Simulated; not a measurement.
# What other settings do to the phonons of CeH2 (Fm-3m), part 2 of 2

Aim: a phonon run on CeH2 (Fm-3m) at the usual settings, then tests of other inputs against it.

DFT PBEsol, scalar-relativistic, plane waves, PAW.

So far, highest frequency on the path or at a solved wavevector (cm⁻¹): step 3 (response at finite wavevector) 1006.

In doubt: a part-filled 4f shell, where there is one, can sit in one of many states, so energies may not be the lowest and differences between runs may mislead; derivatives with an open 4f shell can jump between states, which bears on forces and vibrations.

### Step 4. Test: SCF threshold 0.001 eV

The change under test: SCF threshold 0.001 eV. Left out, the threshold of a response run is 1e-10 eV or tighter, since second derivatives need a tighter ground state than energies do; the typed value is looser. Against the base run the input also has a 2×2×2 q mesh and a cap on SCF iterations.

Contents of input.yaml:

```yaml
crystal:
  lattice:
    - [0.0, 2.694884561, 2.694884561]
    - [2.694884561, 0.0, 2.694884561]
    - [2.694884561, 2.694884561, 0.0]
  atoms:
    - { symbol: Ce, position: [0.0, 0.0, 0.0], spin: 0.67 }
    - { symbol: H, position: [0.25, 0.25, 0.25] }
    - { symbol: H, position: [0.75, 0.75, 0.75] }
kpoints:
  mp_grid: { grid: [16, 16, 16] }
hamiltonian:
  xc: pbesol
scf:
  occupations: { method: gaussian, width: 0.15 }
  max_iter: 70
  convergence: { dr2_threshold: 0.001 }
output:
  eigenvalues: true
  populations: true
magnetization:
  spin_polarized: true
phonons:
  method: dfpt
  qmesh: [2, 2, 2]
  temperatures: { t_max: 1000, t_step: 50 }
  qpath:
    path:
      - [[0.0, 0.0, 0.0], [0.5, 0.0, 0.5], [0.625, 0.25, 0.625]]
      - [[0.375, 0.375, 0.75], [0.0, 0.0, 0.0], [0.5, 0.5, 0.5], [0.5, 0.25, 0.75], [0.5, 0.0, 0.5]]
    npoints: 10
```

The run is started by

```console
$ dft run input.yaml --threads 4 --pin off --max-ram 14336MiB --backend cpu --events-out ev --progress --plain --runs-dir out
```

Numbers of over 12 decimals in the logs are rounded to 6 here.

The program printed:

```text
[...]
Crystal: 3 atoms, lattice volume = 39.143 Å³
Basis set: ecut = 420 eV, 749 PW (Γ), exchange–correlation on 54×54×54 points (8 copies of the dense FFT grid, shifted against one another)
Bands: 17, of which v1, the nominal top of the filled ones, is band 7 counted from 1 (6 counted from 0)
Symmetry: 48 space group operations
[...]
k-points: 145 of 4096
[...]
Starting moments: Σ|m| = 0.67 μB on 1 of 3 sites
[...]
SCF 1 converged in 11 iterations: F = -6517.659952 eV  dr2 = 4.71e-8
[...]
SCF iter   2: F=-6517.659952 eV  HF=-6517.659952 eV  |F-HF|=6.88e-7  |Δ(HF+E_count)|=   8.01e-8  Δρ=4.10e-5 (↑4.10e-5 ↓5.69e-6)  dr2=7.54e-7  dr2_m=1.44e-7  M=0.726 μB ∫|m|=0.741 μB  ethr=3.07e-10  ⟨swp⟩=8.1  Hψ=29342  notcnv=0
SCF 2 converged in 2 iterations: F = -6517.659952 eV  dr2 = 7.54e-7
[...]
SCF iter   2: F=-6517.659951 eV  HF=-6517.659953 eV  |F-HF|=1.32e-6  |Δ(HF+E_count)|=   8.96e-8  Δρ=5.52e-5 (↑5.52e-5 ↓7.84e-6)  dr2=1.44e-6  dr2_m=2.42e-7  M=0.726 μB ∫|m|=0.741 μB  ethr=3.98e-9  ⟨swp⟩=4.3  Hψ=18001  notcnv=0
SCF 3 converged in 2 iterations: F = -6517.659951 eV  dr2 = 1.44e-6
[...]
SCF converged after 2 iterations
Magnetization: 0.7265 μB (7.3632 up, 6.6368 down)
Absolute magnetization: 0.7413 μB (∫|ρ↑−ρ↓|, with the PAW one-centre terms)
[...]
Per-site moments (μB) at R_I (Å): [(0.608121, 0.962708), (0.00178192, 0.962708), (0.00178192, 0.962708)]
Free energy (F): -6517.659952 eV
[...]
Internal energy: -6517.578018 eV  (E = F + TS)
E sigma→0 (E₀):  -6517.618985 eV
Entropy (-TS):   -0.081934 eV (-27.311 meV/atom)
Fermi energy:    10.917607 eV
[...]
--- Band table (eV; the first three rows and the last of 290) ---
  k-point 0 ↑: bands = [... 3 lower, -6.0796, 4.1893, 8.2786, 11.0605, 11.0605, 11.0605, 11.3421, 11.3421, ... 6 higher]
  k-point 1 ↑: bands = [... 3 lower, -6.0851, 4.2911, 8.1539, 11.0498, 11.0645, 11.0645, 11.2901, 11.2901, ... 6 higher]
  k-point 2 ↑: bands = [... 3 lower, -6.1007, 4.5718, 7.8594, 11.0205, 11.0766, 11.0766, 11.2023, 11.2023, ... 6 higher]
  k-point 144 ↓: bands = [... 3 lower, -6.2331, 7.1105, 7.1105, 10.2162, 11.2587, 11.5264, 11.5264, 11.5915, ... 6 higher]
[...]
ASR residual: 3.613e-2 → 0.000e0 eV/Å²; symmetrization residual: 5.917e-8 eV/Å²
  ASR residual per site (eV/Å²): 3.61e-2 1.16e-3 1.16e-3
  Γ frequencies (cm⁻¹): 0.00 0.00 0.00 906.37 906.37 906.37 1006.16 1006.16 1006.16
--- Phonons (arbitrary-q DFPT): 3 irreducible q on the 2×2×2 mesh ---
[...]
interpolated dispersion: 62 rows × 9 modes
[...]
--- Löwdin populations: 3 sites ---
  site symbol       q [e]    m [muB]
     0     Ce     11.7473     0.7344
     1      H      1.1122    -0.0059
     2      H      1.1122    -0.0059
  spilling = 0.002023 (of n_electrons = 14.000000)
```

Elapsed: 1.9 min, on 4 threads of Intel Xeon Platinum 8488C (Sapphire Rapids), shared host; peak memory 3.5 GiB; 7.1 min of CPU time.

This step gave:

| Item | Value |
| --- | --- |
| magnetization | 0.7265 μB |
| absolute magnetization | 0.7413 μB |
| site moments | 0.6081, 0.001782, 0.001782 μB |
| sum-rule residual before enforcement | 0.03613 eV/Å² |
| mean frequency | 660.4 cm⁻¹ |
| Debye temperature (second moment) | 1428 K |
| logarithmic mean frequency | 446.3 cm⁻¹ |
| lowest mode on the q mesh (acoustic modes at Γ apart) | 71.93 cm⁻¹ |
| zero-point energy per atom | 122.8 meV |
| heat capacity at 300 K | 11.96 J/(mol atoms K) |
| vibrational entropy at 300 K | 15.46 J/(mol atoms K) |

Frequencies (cm⁻¹) solved at each irreducible wavevector; negative means imaginary. Frequencies by wavevector, by row:

| q in reciprocal lattice units | star | mode 1 | mode 2 | mode 3 | mode 4 | mode 5 | mode 6 | mode 7 | mode 8 | mode 9 |
| --- | --- | --- | --- | --- | --- | --- | --- | --- | --- | --- |
| 0 0 0 | 1 | 0 | 0 | 0 | 906.4 | 906.4 | 906.4 | 1006 | 1006 | 1006 |
| 0 0 -0.5 | 4 | 71.9 | 71.9 | 142.6 | 890.3 | 890.3 | 892.2 | 975.8 | 986.9 | 986.9 |
| 0 -0.5 -0.5 | 3 | 114.8 | 114.8 | 154.6 | 878.1 | 895.6 | 895.6 | 970.4 | 970.4 | 977.4 |

Patterns of degenerate modes are one choice out of their space. Modes at Γ, with each element's share of the kinetic energy:

| mode | frequency (cm⁻¹) | symmetry | Ce % | H % |
| --- | --- | --- | --- | --- |
| 1 | 0.0 | acoustic | 99 | 1 |
| 2 | 0.0 | acoustic | 99 | 1 |
| 3 | 0.0 | acoustic | 99 | 1 |
| 4 | 906.4 | T1u | 1 | 99 |
| 5 | 906.4 | T1u | 1 | 99 |
| 6 | 906.4 | T1u | 1 | 99 |
| 7 | 1006.2 | T2g | 0 | 100 |
| 8 | 1006.2 | T2g | 0 | 100 |
| 9 | 1006.2 | T2g | 0 | 100 |

With SCF threshold 0.001 eV the modes at Γ move by less than 0.1 cm⁻¹. The program converged the ground state far past the typed threshold, as a response run does, so the frequencies hardly move; the sum-rule residuals can still show it.

### Step 5. Test: cold smearing 0.2 eV

The change under test: cold smearing 0.2 eV. Smearing changes how the states near the Fermi level or the gap screen a displacement. Against the base run the input also has a 2×2×2 q mesh.

input.yaml, as its differences from that of step 4:

```diff
@@ -14,5 +14,3 @@
 scf:
-  occupations: { method: gaussian, width: 0.15 }
-  max_iter: 70
-  convergence: { dr2_threshold: 0.001 }
+  occupations: { method: cold, width: 0.2 }
 output:
```

The program printed:

```text
[...]
Crystal: 3 atoms, lattice volume = 39.143 Å³
Basis set: ecut = 420 eV, 749 PW (Γ), exchange–correlation on 54×54×54 points (8 copies of the dense FFT grid, shifted against one another)
Bands: 17, of which v1, the nominal top of the filled ones, is band 7 counted from 1 (6 counted from 0)
Symmetry: 48 space group operations
[...]
k-points: 145 of 4096
[...]
Starting moments: Σ|m| = 0.67 μB on 1 of 3 sites
[...]
SCF 1 converged in 16 iterations: F = -6517.645806 eV  dr2 = 5.54e-10
[...]
SCF iter   7: F=-6517.645806 eV  HF=-6517.645806 eV  |F-HF|=1.82e-12  |Δ(HF+E_count)|=  8.19e-12  S|Δr|=    0.00e0  Δρ=5.61e-8 (↑5.61e-8 ↓4.70e-8)  dr2=1.88e-12  dr2_m=3.08e-14  M=0.720 μB ∫|m|=0.735 μB  ethr=1.00e-12  ⟨swp⟩=4.2  Hψ=17656  notcnv=0
SCF 2 converged in 7 iterations: F = -6517.645806 eV  dr2 = 1.88e-12
this state was not tested for a lower state beside it, because cold or Methfessel-Paxton smearing, or corrected tetrahedra, fill the levels in a way that the test cannot read (fill_not_monotonic; see scf.lower_state_search)
[...]
SCF iter   4: F=-6517.645806 eV  HF=-6517.645806 eV  |F-HF|=5.46e-12  |Δ(HF+E_count)|=    0.00e0  S|Δr|=    0.00e0  Δρ=1.09e-7 (↑1.09e-7 ↓6.71e-8)  dr2=6.20e-12  dr2_m=2.50e-13  M=0.720 μB ∫|m|=0.735 μB  ethr=1.00e-12  ⟨swp⟩=2.2  Hψ=13278  notcnv=0
SCF 3 converged in 4 iterations: F = -6517.645806 eV  dr2 = 6.20e-12
[...]
SCF converged after 7 iterations
Magnetization: 0.7202 μB (7.3601 up, 6.6399 down)
Absolute magnetization: 0.7352 μB (∫|ρ↑−ρ↓|, with the PAW one-centre terms)
[...]
Per-site moments (μB) at R_I (Å): [(0.601831, 0.962708), (0.00167226, 0.962708), (0.00167226, 0.962708)]
Free energy (F): -6517.645806 eV
[...]
Internal energy: -6517.584764 eV  (E = F + TS)
E sigma→0 (E₀):  -6517.625459 eV
Entropy (-TS):   -0.061041 eV (-20.347 meV/atom)
Fermi energy:    10.917317 eV
Step filling:    the computed levels leave a gap of 0.0013 eV = 0.0 smearing widths at the electron count; against every level under it full and every level over it empty, smearing changes F+E_penalty+E_count by -31.435 meV and its σ→0 estimate by -11.088 meV
[...]
--- Band table (eV; the first three rows and the last of 290) ---
  k-point 0 ↑: bands = [... 3 lower, -6.0890, 4.1878, 8.2710, 11.0398, 11.0398, 11.0398, 11.3265, 11.3265, ... 6 higher]
  k-point 1 ↑: bands = [... 3 lower, -6.0945, 4.2895, 8.1470, 11.0293, 11.0439, 11.0439, 11.2756, 11.2756, ... 6 higher]
  k-point 2 ↑: bands = [... 3 lower, -6.1100, 4.5701, 7.8539, 11.0003, 11.0561, 11.0561, 11.1885, 11.1885, ... 6 higher]
  k-point 144 ↓: bands = [... 3 lower, -6.2442, 7.1069, 7.1069, 10.2157, 11.2369, 11.5001, 11.5001, 11.5676, ... 6 higher]
[...]
ASR residual: 3.075e-5 → 0.000e0 eV/Å²; symmetrization residual: 2.780e-7 eV/Å²
  ASR residual per site (eV/Å²): 3.07e-5 4.32e-6 4.32e-6
  Γ frequencies (cm⁻¹): 0.00 0.00 0.00 906.01 906.01 906.01 1005.57 1005.57 1005.57
--- Phonons (arbitrary-q DFPT): 3 irreducible q on the 2×2×2 mesh ---
[...]
interpolated dispersion: 62 rows × 9 modes
[...]
--- Löwdin populations: 3 sites ---
  site symbol       q [e]    m [muB]
     0     Ce     11.7482     0.7281
     1      H      1.1118    -0.0059
     2      H      1.1118    -0.0059
  spilling = 0.002011 (of n_electrons = 14.000000)
```

Elapsed: 2 min, on 4 threads; peak memory 3.5 GiB.

This step gave:

```yaml
magnetization: 0.7202 μB
absolute_magnetization: 0.7352 μB
site_moments: 0.6018, 0.001672, 0.001672 μB
sum_rule_residual_before_enforcement: 3.07e-5 eV/Å²
mean_frequency: 660.3 cm⁻¹
debye_temperature_second_moment: 1427 K
logarithmic_mean_frequency: 447 cm⁻¹
lowest_optical_zone_centre_mode: 906.0 cm⁻¹
lowest_mode_on_the_q_mesh_acoustic_modes_at_gamma_apart: 72.62 cm⁻¹
heat_capacity_at_300_k: 11.97 J/(mol atoms K)
vibrational_entropy_at_300_k: 15.42 J/(mol atoms K)
edges_of_the_widest_gap_between_branches_on_path_and_mesh: 155, 877.4 cm⁻¹
```

Frequencies (cm⁻¹) solved at each irreducible wavevector; negative means imaginary. Frequencies by wavevector, by row:

| q in reciprocal lattice units | star | mode 1 | mode 2 | mode 3 | mode 4 | mode 5 | mode 6 | mode 7 | mode 8 | mode 9 |
| --- | --- | --- | --- | --- | --- | --- | --- | --- | --- | --- |
| 0 0 0 | 1 | 0 | 0 | 0 | 906 | 906 | 906 | 1006 | 1006 | 1006 |
| 0 0 -0.5 | 4 | 72.6 | 72.6 | 143.2 | 890 | 890 | 891.7 | 975.4 | 986.3 | 986.3 |
| 0 -0.5 -0.5 | 3 | 115.4 | 115.4 | 155 | 877.4 | 895.2 | 895.2 | 969.9 | 969.9 | 976.7 |

Patterns of degenerate modes are one choice out of their space. Modes at Γ, with each element's share of the kinetic energy:

| mode | frequency (cm⁻¹) | symmetry | Ce % | H % |
| --- | --- | --- | --- | --- |
| 1 | 0.0 | acoustic | 99 | 1 |
| 2 | 0.0 | acoustic | 99 | 1 |
| 3 | 0.0 | acoustic | 99 | 1 |
| 4 | 906.0 | T1u | 1 | 99 |
| 5 | 906.0 | T1u | 1 | 99 |
| 6 | 906.0 | T1u | 1 | 99 |
| 7 | 1005.6 | T2g | 0 | 100 |
| 8 | 1005.6 | T2g | 0 | 100 |
| 9 | 1005.6 | T2g | 0 | 100 |

With cold smearing 0.2 eV the modes at Γ move by up to 0.6 cm⁻¹.

### Step 6. Test: a typed displacement of 0.0005 Å

The change under test: a typed displacement of 0.0005 Å. A short step drowns in force noise and a long one picks up anharmonic terms. Against the base run the input also has finite displacements, to which this key belongs, in place of linear response, in a 2×2×2 supercell.

input.yaml, as its differences from that of step 5:

```diff
@@ -14,6 +14,5 @@
 scf:
-  occupations: { method: cold, width: 0.2 }
+  occupations: { method: gaussian, width: 0.15 }
 output:
   eigenvalues: true
-  populations: true
 magnetization:
@@ -21,4 +20,4 @@
 phonons:
-  method: dfpt
-  qmesh: [2, 2, 2]
+  method: fd
+  supercell: [2, 2, 2]
   temperatures: { t_max: 1000, t_step: 50 }
@@ -29 +28,2 @@
     npoints: 10
+  amplitude: 0.0005
```

The program printed:

```text
[...]
Crystal: 3 atoms, lattice volume = 39.143 Å³
Basis set: ecut = 420 eV, 749 PW (Γ), exchange–correlation on 54×54×54 points (8 copies of the dense FFT grid, shifted against one another)
Bands: 17, of which v1, the nominal top of the filled ones, is band 7 counted from 1 (6 counted from 0)
Symmetry: 48 space group operations
[...]
k-points: 145 of 4096
[...]
Starting moments: Σ|m| = 0.67 μB on 1 of 3 sites
[...]
SCF 1 converged in 12 iterations: F = -6517.659952 eV  dr2 = 1.71e-9
[...]
Crystal: 24 atoms, lattice volume = 313.141 Å³
Basis set: ecut = 420 eV, 6183 PW (Γ), exchange–correlation on 108×108×108 points (8 copies of the dense FFT grid, shifted against one another)
Bands: 129, of which v1, the nominal top of the filled ones, is band 56 counted from 1 (55 counted from 0)
Symmetry: 384 space group operations
k-points: 29 of 512
[...]
SCF iter   1: F=—  HF=-52141.279619 eV  |F-HF|=—  |Δ(HF+E_count)|=         —  Δρ=1.74e-8 (↑1.74e-8 ↓4.11e-9)  dr2=8.31e-13  dr2_m=2.05e-13  M=5.810 μB ∫|m|=5.928 μB  β_m=0.30  ethr=1.00e-12  ⟨swp⟩=3.0  Hψ=18803  notcnv=0
[...]
spin=Collinear: Kerker preconditioning applied to the charge; magnetization (m = ρ↑ − ρ↓) channel mixes plain (no charge-response kernel on spin).
SCF iter   2: F=-52141.279619 eV  HF=-52141.279619 eV  |F-HF|=1.46e-11  |Δ(HF+E_count)|=  1.46e-11  Δρ=4.21e-9 (↑4.21e-9 ↓2.28e-9)  dr2=7.94e-14  dr2_m=7.73e-15  M=5.810 μB ∫|m|=5.928 μB  ethr=1.00e-12  ⟨swp⟩=3.9  Hψ=16080  notcnv=0
SCF 2 converged in 2 iterations: F = -52141.279619 eV  dr2 = 7.94e-14
[...]
SCF iter   2: F=-6517.659952 eV  HF=-6517.659952 eV  |F-HF|=1.00e-10  |Δ(HF+E_count)|=   1.31e-9  Δρ=5.00e-7 (↑5.00e-7 ↓8.42e-8)  dr2=1.10e-10  dr2_m=1.85e-11  M=0.726 μB ∫|m|=0.741 μB  ethr=1.00e-12  ⟨swp⟩=6.1  Hψ=16741  notcnv=0
SCF 3 converged in 2 iterations: F = -6517.659952 eV  dr2 = 1.10e-10
[...]
Symmetry: 8 space group operations
k-points: 59 of 512 (time reversal used)
[...]
SCF iter  18: F=-52141.279618 eV  HF=-52141.279618 eV  |F-HF|=7.28e-12  |Δ(HF+E_count)|=  7.28e-12  Δρ=3.37e-9 (↑3.37e-9 ↓1.26e-9)  dr2=9.24e-14  dr2_m=6.62e-15  M=5.810 μB ∫|m|=5.928 μB  ethr=1.00e-12  ⟨swp⟩=2.0  Hψ=35348  notcnv=0
SCF 4 converged in 18 iterations: F = -52141.279618 eV  dr2 = 9.24e-14
Symmetry: 4 space group operations
k-points: 95 of 512 (time reversal used)
[...]
SCF iter  18: F=-52141.279619 eV  HF=-52141.279619 eV  |F-HF|=1.46e-11  |Δ(HF+E_count)|=  7.28e-12  Δρ=5.38e-9 (↑5.38e-9 ↓2.41e-9)  dr2=1.43e-13  dr2_m=1.86e-14  M=5.810 μB ∫|m|=5.928 μB  ethr=1.00e-12  ⟨swp⟩=2.2  Hψ=58552  notcnv=0
SCF 5 converged in 18 iterations: F = -52141.279619 eV  dr2 = 1.43e-13
[...]
SCF converged after 2 iterations
Magnetization: 5.8095 μB (58.9048 up, 53.0952 down)
Absolute magnetization: 5.9282 μB (∫|ρ↑−ρ↓|, with the PAW one-centre terms)
[...]
Per-site moments (μB) at R_I (Å): [(0.607879, 0.962708), (0.00177891, 0.962708), (0.00177891, 0.962708), (0.607879, 0.962708), (0.00177891, 0.962708), (0.00177891, 0.962708), (0.607879, 0.962708), (0.00177891, 0.962708), (0.00177891, 0.962708), (0.607879, 0.962708), (0.00177891, 0.962708), (0.00177891, 0.962708), (0.607879, 0.962708), (0.00177891, 0.962708), (0.00177891, 0.962708), (0.607879, 0.962708), (0.00177891, 0.962708), (0.00177891, 0.962708), (0.607879, 0.962708), (0.00177891, 0.962708), (0.00177891, 0.962708), (0.607879, 0.962708), (0.00177891, 0.962708), (0.00177891, 0.962708)]
Free energy (F): -52141.279619 eV
[...]
Internal energy: -52140.624365 eV  (E = F + TS)
E sigma→0 (E₀):  -52140.951992 eV
Entropy (-TS):   -0.655255 eV (-27.302 meV/atom)
Fermi energy:    10.918045 eV
[...]
--- Band table (eV; the first three rows and the last of 58) ---
  k-point 0 ↑: bands = [... 3 lower, -23.7244, -23.7244, -23.6791, -23.6791, -23.6791, -7.2836, -7.2836, -7.2836, ... 118 higher]
  k-point 1 ↑: bands = [... 3 lower, -23.7227, -23.7227, -23.6809, -23.6809, -23.6809, -7.2648, -7.2648, -7.2648, ... 118 higher]
  k-point 2 ↑: bands = [... 3 lower, -23.7178, -23.7178, -23.6858, -23.6858, -23.6858, -7.2134, -7.2134, -7.2134, ... 118 higher]
  k-point 28 ↓: bands = [... 3 lower, -23.4391, -23.3718, -23.3718, -23.3718, -23.3718, -6.7179, -6.7179, -6.7179, ... 118 higher]
--- Phonons: 2 displaced members + reference (amplitude 0.0005 Å, Σ member SCF iterations 36) ---
  symmetry images taken by strict's conditions (phonons.symmetry_images: auto; settled by no image being taken that strict refuses)
  ASR residual: 2.263e-4 → 0.000e0 eV/Å²; symmetrization residual: 3.870e-5 eV/Å²
  largest component of a force at the reference: 4.7e-19 eV/Å
  ASR residual per site (eV/Å²): 2.17e-5 2.26e-4 2.26e-4
  Γ frequencies (cm⁻¹): 0.00 0.00 0.00 906.37 906.37 906.37 1006.17 1006.17 1006.17
[...]
```

Wall time 5 min (4 threads); peak memory 6.3 GiB.

Numbers from this step:

| Quantity | Value |
| --- | --- |
| magnetization | 5.810 μB |
| absolute magnetization | 5.928 μB |
| atoms in the supercell | 24 |
| sum-rule residual before enforcement | 2.26e-4 eV/Å² |
| mean frequency | 660.4 cm⁻¹ |
| Debye temperature (second moment) | 1428 K |
| logarithmic mean frequency | 446.3 cm⁻¹ |
| lowest optical zone-centre mode | 906.4 cm⁻¹ |
| heat capacity at 300 K | 11.96 J/(mol atoms K) |
| vibrational entropy at 300 K | 15.46 J/(mol atoms K) |

Patterns of degenerate modes are one choice out of their space. Modes at Γ, with each element's share of the kinetic energy:

| mode | frequency (cm⁻¹) | symmetry | Ce % | H % |
| --- | --- | --- | --- | --- |
| 1 | 0.0 | acoustic | 99 | 1 |
| 2 | 0.0 | acoustic | 99 | 1 |
| 3 | 0.0 | acoustic | 99 | 1 |
| 4 | 906.4 | T1u | 1 | 99 |
| 5 | 906.4 | T1u | 1 | 99 |
| 6 | 906.4 | T1u | 1 | 99 |
| 7 | 1006.2 | T2g | 0 | 100 |
| 8 | 1006.2 | T2g | 0 | 100 |
| 9 | 1006.2 | T2g | 0 | 100 |

With finite displacements and a typed displacement of 0.0005 Å in place of linear response, the modes at Γ move by less than 0.1 cm⁻¹.

### Step 7. What came out

```yaml
highest_optical_mode_at_the_zone_centre_no_lo_to_term_base: 1006 cm⁻¹
lowest_optical_zone_centre_mode_base: 906 cm⁻¹
highest_optical_mode_at_the_zone_centre_no_lo_to_term_scf_threshold_0p001_ev: 1006 cm⁻¹
lowest_optical_zone_centre_mode_scf_threshold_0p001_ev: 906 cm⁻¹
highest_optical_mode_at_the_zone_centre_no_lo_to_term_cold_smearing_0p2_ev: 1006 cm⁻¹
lowest_optical_zone_centre_mode_cold_smearing_0p2_ev: 906 cm⁻¹
highest_optical_mode_at_the_zone_centre_no_lo_to_term_a_typed_displacement_of_0p0005_a: 1006 cm⁻¹
lowest_optical_zone_centre_mode_a_typed_displacement_of_0p0005_a: 906 cm⁻¹
```

In words: With SCF threshold 0.001 eV the modes at Γ move by less than 0.1 cm⁻¹. The program converged the ground state far past the typed threshold, as a response run does, so the frequencies hardly move; the sum-rule residuals can still show it. With cold smearing 0.2 eV the modes at Γ move by up to 0.6 cm⁻¹. With finite displacements and a typed displacement of 0.0005 Å in place of linear response, the modes at Γ move by less than 0.1 cm⁻¹. The ferromagnetic order comes from parallel starting moments and need not be the ground state. The magnetic start carried on was not the lowest tried: another (antiferromagnetic, q = (0.5, 0.5, 0.5)) ended 1.6 meV/atom lower in single points. With no gap, or one that is small against the smearing, the frequencies hang on the k mesh and the smearing, most of all near Kohn anomalies. The 4f shell is treated without a U, so valence and screening may be off. Spin-orbit coupling is left out, which can matter for the heavy elements here. These are harmonic frequencies at zero temperature: anharmonic shifts, linewidths and thermal expansion are left out.

[Logs are printed without paths, hosts, clocks, repeated set-up lines and the standing remarks that a program may print on its own settings, such as how far it seeks lower states.]

[Hosts, paths, dates, database ids (printed as entryN), source tags and the programs' standing remarks are cut or masked in the printed files.]
